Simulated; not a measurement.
# Simulated XPS, UPS and emission spectra of Li2O, part 4 of 4

Aim: the valence spectrum of Li2O from He I to hard X-rays, and which orbitals make each feature.

DFT, PBE, plane-wave PAW, default files, scalar-relativistic (the session's first sound run).

So far. Step 5 (With r²SCAN): At this level the gap is 5.71 eV on the path. Step 8 (Other settings): The gap on the k-mesh moves by 0.00 eV at most against the base run, so this change doesn't matter for them.

### Step 9. Other settings: hamiltonian.dispersion = "d3bj"

This step: DFT, PBE, plane-wave PAW, default files, scalar-relativistic; changed: hamiltonian.dispersion = "d3bj".

Some settings are changed to see whether the read-outs move.

The input, input.yaml:

```yaml
crystal:
  lattice:
    - [0.0, 2.305, 2.305]
    - [2.305, 0.0, 2.305]
    - [2.305, 2.305, 0.0]
  atoms:
    - { symbol: O, position: [0.0, 0.0, 0.0] }
    - { symbol: Li, position: [0.75, 0.75, 0.75] }
    - { symbol: Li, position: [0.25, 0.25, 0.25] }
kpoints:
  mp_grid: { grid: [10, 10, 10] }
scf:
  occupations: { method: fermi_dirac, width: 0.02 }
  n_extra_bands: 10
hamiltonian:
  xc: pbe
  pseudopotentials: { kind: paw }
  dispersion: d3bj
output:
  forces: true
  stress: true
  dos:
    projected: true
    de: 0.05
    e_range: [-28, 12]
    nscf_kmesh: { grid: [18, 18, 18] }
```

Command:

```sh
$ dft run input.yaml --threads 2 --pin off --max-ram 4096MiB --backend cpu --events-out ev --progress --plain --runs-dir out
```

Numbers of over 12 decimals in the logs are rounded to 6 here.

Log:

```text
[...]
Crystal: 3 atoms, lattice volume = 24.493 Å³
Basis set: ecut = 420 eV, 531 PW (Γ), exchange–correlation on 48×48×48 points (8 copies of the dense FFT grid, shifted against one another)
Bands: 16, of which v1, the nominal top of the filled ones, is band 6 counted from 1 (5 counted from 0)
Symmetry: 48 space group operations
[...]
k-points: 47 of 1000
[...]
SCF iter   1: F=—  HF=-980.659864 eV  |F-HF|=—  |Δ(HF+E_count)|=         —  Δρ=4.92e-4  dr2=9.77e-6  ethr=1.77e-3  ⟨swp⟩=5.4  Hψ=3483  notcnv=0  defer=22
[...]
SCF iter   6: F=-980.659923 eV  HF=-980.659923 eV  |F-HF|=6.82e-13  |Δ(HF+E_count)|=  1.35e-10  Δρ=8.34e-8  dr2=7.20e-13  ethr=1.00e-12  ⟨swp⟩=4.1  Hψ=2874  notcnv=0
SCF 1 converged in 6 iterations: F = -980.659923 eV  dr2 = 7.20e-13
[...]
SCF converged after 6 iterations
Free energy (F): -980.659923 eV
[...]
Internal energy: -980.659923 eV  (E = F + TS)
E sigma→0 (E₀):  -980.659923 eV
Fermi energy:    5.481385 eV
[...]
--- Stress (GPa, compression-positive) ---
       -4.520856       0.000000       0.000000
        0.000000      -4.520856       0.000000
        0.000000       0.000000      -4.520856
  P = ⅓ Tr σ = -4.5209 GPa (-45.209 kbar)
--- Band table (eV; the first three rows and the last of 47) ---
  k-point 0: bands = [... 2 lower, -12.4790, 2.9729, 2.9729, 2.9729, 8.2851, 14.9530, 14.9530, 14.9530, ... 6 higher]
  k-point 1: bands = [... 2 lower, -12.4596, 2.6321, 2.9262, 2.9262, 8.5603, 14.9731, 15.0995, 15.0995, ... 6 higher]
  k-point 2: bands = [... 2 lower, -12.4071, 1.8466, 2.8067, 2.8067, 9.2549, 14.9016, 15.3707, 15.3707, ... 6 higher]
  k-point 46: bands = [... 2 lower, -12.1987, 1.1796, 1.4454, 1.5116, 9.8622, 13.8328, 16.9706, 17.3395, ... 6 higher]
```

The job ended after 0.99 s (2 threads of Intel Xeon 6975P-C (Granite Rapids), shared host; peak memory 0.35 GiB).

This step gave:

```
free energy                                    : -980.6599 eV
Fermi energy                                   : 5.481 eV
pressure                                       : -4.521 GPa
gap on the k-mesh                              : 5.004 eV
share of occupied states in no projected shell : 0.0187 of the occupied states in the window
```

Simulated valence spectra by photon energy, shown to 13 eV, since a deeper line would dwarf them at some energies; the 100 % can be that line's tail at the edge; this run's widths, added to any smearing of the DOS itself: Gaussian 0.6 eV, Lorentzian 0.2 eV. Table of intensity by binding energy, zero at the valence-band maximum; values in % of the maximum within 13 eV:

| binding energy (eV) | 21.2 eV | 100 eV | 600 eV | 1486.7 eV | 5414.7 eV |
| --- | --- | --- | --- | --- | --- |
| -1.0 | 1.85 | 1.86 | 1.90 | 1.96 | 2.19 |
| -0.5 | 5.09 | 5.10 | 5.12 | 5.15 | 5.24 |
| 0.0 | 29.1 | 29.1 | 28.9 | 28.6 | 27.4 |
| 0.5 | 81.8 | 81.9 | 81.5 | 80.8 | 77.9 |
| 1.0 | 99.4 | 99.4 | 99.5 | 99.7 | 99.9 |
| 1.5 | 71.6 | 71.5 | 72.9 | 74.9 | 82.4 |
| 2.0 | 50.7 | 50.5 | 52.4 | 55.3 | 65.9 |
| 2.5 | 31.8 | 31.5 | 32.4 | 33.8 | 38.9 |
| 3.0 | 7.56 | 7.47 | 7.70 | 8.03 | 9.23 |
| 3.5 | 1.93 | 1.93 | 2.04 | 2.22 | 2.88 |
| 4.0 | 1.03 | 1.04 | 1.14 | 1.30 | 1.91 |
| 4.5 | 0.677 | 0.690 | 0.794 | 0.954 | 1.57 |
| 5.0 | 0.487 | 0.502 | 0.612 | 0.781 | 1.44 |
| 5.5 | 0.369 | 0.387 | 0.505 | 0.688 | 1.40 |
| 6.0 | 0.290 | 0.311 | 0.440 | 0.640 | 1.42 |
| 6.5 | 0.235 | 0.258 | 0.402 | 0.623 | 1.48 |
| 7.0 | 0.194 | 0.221 | 0.381 | 0.629 | 1.59 |
| 7.5 | 0.163 | 0.194 | 0.375 | 0.655 | 1.74 |
| 8.0 | 0.139 | 0.175 | 0.381 | 0.700 | 1.94 |
| 8.5 | 0.120 | 0.161 | 0.398 | 0.766 | 2.20 |
| 9.0 | 0.105 | 0.153 | 0.429 | 0.858 | 2.53 |
| 9.5 | 0.0924 | 0.149 | 0.476 | 0.983 | 2.95 |
| 10.0 | 0.0820 | 0.151 | 0.543 | 1.15 | 3.52 |
| 10.5 | 0.0733 | 0.157 | 0.637 | 1.38 | 4.28 |
| 11.0 | 0.0659 | 0.171 | 0.772 | 1.70 | 5.33 |
| 11.5 | - | 0.196 | 0.970 | 2.17 | 6.85 |
| 12.0 | - | 0.236 | 1.27 | 2.88 | 9.15 |
| 12.5 | - | 0.306 | 1.77 | 4.04 | 12.9 |

Maxima picked by a test of local sharpness, so broad peaks and shoulders can be missing; peaks within 0.45 eV of a curve's cut are left out. Valence peaks, by row:

| photon energy (eV) | binding energy (eV) | height (% of the maximum within 13 eV) | main shell | its share (%) |
| --- | --- | --- | --- | --- |
| 21.2 | 0.9301 | 100 | O 2p | 99.3 |
| 100 | 15.23 | 67.66 | O 2s | 99.12 |
| 100 | 0.9301 | 100 | O 2p | 99.51 |
| 600 | 15.23 | 452.1 | O 2s | 99.77 |
| 600 | 0.9301 | 100 | O 2p | 97.91 |
| 1487 | 15.23 | 1049 | O 2s | 99.86 |
| 1487 | 0.9301 | 100 | O 2p | 95.51 |
| 5415 | 15.23 | 3370 | O 2s | 99.92 |
| 5415 | 1.03 | 100 | O 2p | 84.86 |

Spectra as before, but with a recipe of its own (widths, and in some runs the light), which changes peak heights and what is resolved: Gaussian 0.6 eV, Lorentzian 0.2 eV plus 0 times the binding energy, linear light, analyser at 54.7°, Fermi edge at 77 K; some photon energies differ too.

The two runs compared:

```csv
quantity,this run,base run,difference
gap on the k-mesh (eV),5.0043,5.0043,-2.7e-15
```

The gap on the k-mesh moves by 0.00 eV at most against the base run, as it must, since a dispersion term adds to energy and forces alone.

### Step 10. Summary of results

```json
{
 "least gap on the mesh and the path": "5.00 eV",
 "strongest listed peak within 13 eV of the zero, at 1486.7 eV": "1.0 eV binding, mostly O 2p",
 "strongest listed peak within 13 eV of the zero, at 21.2 eV": "0.9 eV binding, mostly O 2p",
 "PBE (1.3 s on 2 threads)": "gap 5.00 eV, highest Al Kα peak within 13 eV at 1.0 eV (O 2p)",
 "PBEsol (2.1 s on 2 threads)": "gap 4.84 eV, highest Al Kα peak within 13 eV at 1.0 eV (O 2p)",
 "HSE06 (5.4 s on 2 threads)": "gap 6.60 eV on a coarse mesh, an upper bound, highest Al Kα peak within 13 eV at 1.1 eV (O 2p)",
 "r²SCAN (3 s on 2 threads)": "gap 5.71 eV, highest Al Kα peak within 13 eV at 1.0 eV (O 2p)",
 "coarse-dos (1.4 s on 2 threads)": "gap 5.00 eV on a coarse mesh, an upper bound, highest Al Kα peak within 13 eV at 0.8 eV (O 2p)",
 "volume × 1.08 (1.1 s on 2 threads)": "gap 4.76 eV, highest Al Kα peak within 13 eV at 0.8 eV (O 2p)",
 "other settings (1.8 s on 2 threads)": "gap 5.00 eV, highest Al Kα peak within 13 eV at 1.0 eV (O 2p)",
 "other settings #2 (0.99 s on 2 threads)": "gap 5.00 eV, highest Al Kα peak within 13 eV at 0.9 eV (O 2p)"
}
```

**Reading.** Li2O is an insulator or semiconductor at the base level (gap 5.00 eV), and its valence spectrum changes with photon energy as the shells' cross sections do. At 21.2 eV the valence spectrum has its highest listed peaks within 10.8 eV at 0.9 eV (O 2p) and 2.0 eV (O 2p). At 1486.7 eV the valence spectrum has its highest listed peak within 13 eV at 1.0 eV (O 2p), and the deeper O 2s line at 15.2 eV is higher still. The shell named is the one with most of the intensity, cross sections included, not always the one with most states there. In the main run, from 1486.7 eV towards hard X-rays the O 2s share grows by 11 points, as its cross section falls more slowly with photon energy than those of the shells it gains on. With PBEsol, the gap on the path moves from 5.00 to 4.84 eV. On its own mesh the hybrid gives a gap of 6.60 eV; that mesh may miss the band edges, so it is an upper bound and isn't set against the base run's. With r²SCAN, the gap on the path moves from 5.00 to 5.71 eV. With coarser mesh for the DOS, the gap stays within 0.02 eV. At 21.2 eV the area is led by O 2p (98 %), at 9251.7 eV by O 2s (98 %), a shell that the model's window at 21.2 eV leaves out. Kohn–Sham levels aren't quasiparticle energies, so peak positions are approximate. Each run has its own recipe for the spectra (widths, photon energies, in some runs the light), so peak heights and places can differ between runs for that reason too. Semilocal Kohn–Sham gaps are too small as a rule.

[Logs are printed without paths, hosts, clocks, repeated set-up lines and the standing remarks that a program may print on its own settings, such as how far it seeks lower states.]

[Hosts, paths, dates, database ids (printed as entryN), source tags and the programs' standing remarks are cut or masked in the printed files.]

[Maps of the electrostatic potential energy from the program leave out the sawtooth potential of an applied field or a dipole correction, so their vacuum need not be flat; work functions include it.]

[Peak lists hold at most the 14 tallest peaks of each spectrum; further lines can be left out.]
